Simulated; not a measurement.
## P (layers cut from the bulk crystal): converging the G0W0 gap

Wanted: a G0W0 gap for P (layers cut from the bulk crystal) that is converged in bands and cutoff, or an estimate of the limit.

Main program and level: unnamed code; G0W0 on PBE, plane waves, PAW.

This is a report of a sequence of runs, with most program output left out.

## 1. The starting structure

The cell holds 4 atoms: 4 P. Its edges and angles: a = 4.439 Å, b = 3.297 Å, c = 27.400 Å, α = 90.0°, β = 90.0°, γ = 90.0°. It derives from P. Vacuum lies along c.

The structure was relaxed with PBE-D3(BJ). The runs that relaxed it are not among those shown. The default PAW set here is soft_2. Its files were made with PBE. The Coulomb interaction is cut off across the vacuum.

## 2. 107 empty bands, screening to 24 eV

Now the one-shot GW correction: screening in the RPA, then the self-energy of the levels asked for.

The input, input.yaml:

```yaml
crystal:
  lattice:
    - [4.4390622987, 0.0, 0.0]
    - [0.0, 3.2970572555, 0.0]
    - [0.0, 0.0, 27.4]
  atoms:
    - { symbol: P, position: [0.4175124655, 0.3983795, 0.4612794121] }
    - { symbol: P, position: [0.0824875345, 0.8983795, 0.4612794121] }
    - { symbol: P, position: [0.9175124655, 0.8983795, 0.5387205879] }
    - { symbol: P, position: [0.5824875345, 0.3983795, 0.5387205879] }
  periodic: [true, true, false]
kpoints:
  mp_grid: { grid: [6, 8, 1] }
hamiltonian:
  xc: pbe
scf:
  occupations: { method: fixed }
gw:
  n_empty_bands: 107
  ecut_chi: 24.0
  qp_bands: [v2, c2]
  qp_kpoints: band_edges
  screening: { model: contour_deformation }
```

Run with:

```
$ dft run input.yaml --threads 2 --pin off --max-ram 92160MiB --backend cuda --events-out ev --progress --plain --runs-dir out --devices 1 --max-vram 13GiB  # rebuilt from the run's record
```

Wall time 23 s (1 × NVIDIA H100 80GB HBM3 (shared by 6 runs) with 2 threads of AMD EPYC 7R13 (Zen 3), shared host); peak memory 1.5 GiB.

Numbers from this step:

* bands summed: 117
* plane waves in the screening matrix: 117
* q-points in the mesh: 48
* G0W0 gap on the mesh: 1.430 eV
* k of the valence top: 0, 0, 0
* k of the conduction bottom: 0, 0.125, 0
* starting gap on the mesh: 0.7369 eV
* Z at the valence top: 0.7029
* Z at the conduction bottom: 0.7112
* least direct G0W0 gap on the computed points: 1.439 eV

The gap on the mesh goes from 0.74 eV to 1.43 eV, a correction of +0.69 eV, though a band edge has moved to another state. The program marks an edge row as in doubt.

## 3. 302 empty bands, screening to 48 eV

Bands and screening cutoff are moved together, since each hides the error of the other.

input.yaml: that of step 2 with these lines changed.

```diff
@@ -18,4 +18,4 @@
 gw:
-  n_empty_bands: 107
-  ecut_chi: 24.0
+  n_empty_bands: 302
+  ecut_chi: 48.0
   qp_bands: [v2, c2]
```

Elapsed: 53 s, on 1 × NVIDIA H100 80GB HBM3 (shared by 6 runs) with 2 threads; peak memory 2.2 GiB.

This step gave:

```
bands summed                                 : 312
plane waves in the screening matrix          : 309
q-points in the mesh                         : 48
G0W0 gap on the mesh                         : 1.397 eV
k of the valence top                         : 0, 0, 0
k of the conduction bottom                   : 0, 0, 0
starting gap on the mesh                     : 0.7369 eV
Z at the valence top                         : 0.6921
Z at the conduction bottom                   : 0.7050
least direct G0W0 gap on the computed points : 1.397 eV
```

Against the run with 6×8×1 mesh, 107 empty bands, screening to 24 eV, the gap moves by −0.03 eV.

## 4. 651 empty bands, screening to 80 eV

input.yaml: that of step 3 with these lines changed.

```diff
@@ -17,5 +17,6 @@
   occupations: { method: fixed }
+  convergence: { dr2_threshold: 1.0e-10 }
 gw:
-  n_empty_bands: 302
-  ecut_chi: 48.0
+  n_empty_bands: 651
+  ecut_chi: 80.0
   qp_bands: [v2, c2]
```

The job ended after 47 s (1 × NVIDIA H100 80GB HBM3 (shared by 6 runs) with 2 threads; peak memory 4.1 GiB).

This step gave:

```yaml
bands_summed: 661
plane_waves_in_the_screening_matrix: 653
g0w0_gap_on_the_mesh: 1.511 eV
k_of_the_valence_top: 0, 0, 0
k_of_the_conduction_bottom: 0, 0, 0
starting_gap_on_the_mesh: 0.7369 eV
least_direct_g0w0_gap_on_the_computed_points: 1.511 eV
```

Against the run with 6×8×1 mesh, 302 empty bands, screening to 48 eV, the gap moves by +0.11 eV.

## 5. 1197 empty bands, screening to 120 eV

input.yaml: that of step 4 with these lines changed.

```diff
@@ -17,6 +17,5 @@
   occupations: { method: fixed }
-  convergence: { dr2_threshold: 1.0e-10 }
 gw:
-  n_empty_bands: 651
-  ecut_chi: 80.0
+  n_empty_bands: 1197
+  ecut_chi: 120.0
   qp_bands: [v2, c2]
```

Elapsed: 1.8 min, on 1 × NVIDIA H100 80GB HBM3 (shared by 6 runs) with 2 threads; peak memory 8.3 GiB; 3.1 min of CPU time.

Numbers from this step:

| Property | Result |
| --- | --- |
| bands summed | 1207 |
| plane waves in the screening matrix | 1143 |
| G0W0 gap on the mesh | 1.553 eV |
| k of the valence top | 0, 0, 0 |
| k of the conduction bottom | 0, 0, 0 |
| starting gap on the mesh | 0.7369 eV |
| least direct G0W0 gap on the computed points | 1.553 eV |

Against the run with 6×8×1 mesh, 651 empty bands, screening to 80 eV, the gap moves by +0.04 eV.

## 6. Changing the k mesh: 4×4×1 mesh, 302 empty bands, screening to 48 eV

Only the mesh changes. It samples the long-range screening, which converges on its own terms. Bands and cutoff differ from the step before, so it is read against an earlier run that matches them.

input.yaml: that of step 5 with these lines changed.

```diff
@@ -12,3 +12,3 @@
 kpoints:
-  mp_grid: { grid: [6, 8, 1] }
+  mp_grid: { grid: [4, 4, 1] }
 hamiltonian:
@@ -18,4 +18,4 @@
 gw:
-  n_empty_bands: 1197
-  ecut_chi: 120.0
+  n_empty_bands: 302
+  ecut_chi: 48.0
   qp_bands: [v2, c2]
```

Elapsed: 16 s, on 1 × NVIDIA H100 80GB HBM3 (shared by 6 runs) with 2 threads; peak memory 1.6 GiB.

This step gave:

| Quantity | Value |
| --- | --- |
| bands summed | 312 |
| plane waves in the screening matrix | 309 |
| G0W0 gap on the mesh | 1.252 eV |
| k of the valence top | 0, 0, 0 |
| k of the conduction bottom | 0, 0, 0 |
| starting gap on the mesh | 0.7327 eV |
| least direct G0W0 gap on the computed points | 1.252 eV |

Against the run with 6×8×1 mesh, 302 empty bands, screening to 48 eV, the gap moves by −0.15 eV.

## 7. Changing the k mesh: 2×2×1 mesh, 302 empty bands, screening to 48 eV

input.yaml: that of step 6 with these lines changed.

```diff
@@ -12,3 +12,3 @@
 kpoints:
-  mp_grid: { grid: [4, 4, 1] }
+  mp_grid: { grid: [2, 2, 1] }
 hamiltonian:
```

Run time: 10 s. Hardware: 1 × NVIDIA H100 80GB HBM3 (shared by 6 runs) with 2 threads; peak memory 1.4 GiB.

This step gave:

- bands summed: 312
- plane waves in the screening matrix: 309
- G0W0 gap on the mesh: 0.5849 eV
- k of the valence top: 0, 0, 0
- k of the conduction bottom: 0, 0, 0
- starting gap on the mesh: 0.7004 eV
- least direct G0W0 gap on the computed points: 0.5849 eV

Against the run with 4×4×1 mesh, 302 empty bands, screening to 48 eV, the gap moves by −0.67 eV, while the start moved by −0.03 eV.

## 8. Changing the k mesh: 8×10×1 mesh, 302 empty bands, screening to 48 eV

input.yaml: that of step 7 with these lines changed.

```diff
@@ -12,3 +12,3 @@
 kpoints:
-  mp_grid: { grid: [2, 2, 1] }
+  mp_grid: { grid: [8, 10, 1] }
 hamiltonian:
```

It took 53 s on 1 × NVIDIA H100 80GB HBM3 (shared by 6 runs) with 2 threads; peak memory 2.8 GiB; 70 s of CPU time.

Numbers from this step:

- bands summed: 312
- plane waves in the screening matrix: 309
- G0W0 gap on the mesh: 1.431 eV
- k of the valence top: 0, 0, 0
- k of the conduction bottom: 0, 0, 0
- starting gap on the mesh: 0.7374 eV
- least direct G0W0 gap on the computed points: 1.431 eV

Against the run with 2×2×1 mesh, 302 empty bands, screening to 48 eV, the gap moves by +0.85 eV, while the start moved by +0.04 eV.

## 9. Side by side

Times are wall times on 1 × NVIDIA H100 80GB HBM3 (shared by 6 runs) with 2 threads of AMD EPYC 7R13 (Zen 3), shared host, good to a factor of about two.

```csv
mesh,files,frequency,bands summed,cutoff (eV),start (eV),G0W0 (eV),time,host memory (GiB)
6×8×1,default PAW,contour deformation,117,24,0.737,1.430,23 s,1.5
6×8×1,default PAW,contour deformation,312,48,0.737,1.397,53 s,2.2
6×8×1,default PAW,contour deformation,661,80,0.737,1.511,47 s,4.1
6×8×1,default PAW,contour deformation,1207,120,0.737,1.553,1.8 min,8.3
4×4×1,default PAW,contour deformation,312,48,0.733,1.252,16 s,1.6
2×2×1,default PAW,contour deformation,312,48,0.700,0.585,10 s,1.4
8×10×1,default PAW,contour deformation,312,48,0.737,1.431,53 s,2.8
```

The parts of the quasiparticle energy at the two band edges (eV; QP = start + Σx + Σc − Vxc):

```csv
run,edge,start,Σx,Σc,Vxc,Z,QP
117 bands,valence top,-4.92,-15.11,1.49,-13.76,0.70,-4.78
117 bands,conduction bottom,-4.00,-7.68,-3.02,-11.35,0.71,-3.35
312 bands,valence top,-4.92,-15.11,1.19,-13.76,0.69,-5.08
312 bands,conduction bottom,-4.18,-7.72,-3.07,-11.29,0.70,-3.68
661 bands,valence top,-4.92,-15.11,0.95,-13.76,0.69,-5.32
661 bands,conduction bottom,-4.18,-7.72,-3.19,-11.29,0.70,-3.81
1207 bands,valence top,-4.92,-15.11,0.82,-13.76,0.69,-5.45
1207 bands,conduction bottom,-4.18,-7.72,-3.28,-11.29,0.70,-3.90
```

 Where G0W0 reorders the edges (117 bands), the two states listed lie further apart at the start than the starting gap.

## 10. Outcome

```yaml
117_bands_24_ev: 1.430 eV
312_bands_48_ev: 1.397 eV
661_bands_80_ev: 1.511 eV
1207_bands_120_ev: 1.553 eV
mesh_and_start: 6×8×1, PBE
```

From 117 to 1207 bands the gap moves by +0.12 eV while the time grows 4.7-fold. On the 4×4×1 mesh in place of 6×8×1 the gap differs by −0.15 eV, of which −0.004 eV is already in the start. On the 2×2×1 mesh in place of 6×8×1 the gap differs by −0.81 eV, of which −0.04 eV is already in the start. On the 8×10×1 mesh in place of 6×8×1 the gap differs by +0.03 eV, of which +0.001 eV is already in the start. The mesh in the plane is coarse for a sheet; gap and any exciton binding can still move on denser ones. The program marks a band-edge row as in doubt, so the gap is less sure than its digits.

[Paths, hosts, dates, memory and timing lines, banners, echoed tables and standing remarks are left out of the program output.]

[Logs are printed without paths, hosts, clocks, repeated set-up lines and the standing remarks that a program may print on its own settings, such as how far it seeks lower states.]

[Runs of the session that timed out or met a known fault of the program may be left out.]

[Cells called generated may have been cut or substituted from an entry of the Crystallography Open Database or the Materials Project.]

[Hosts, paths, dates, database ids (printed as entryN), source tags and the programs' standing remarks are cut or masked in the printed files.]
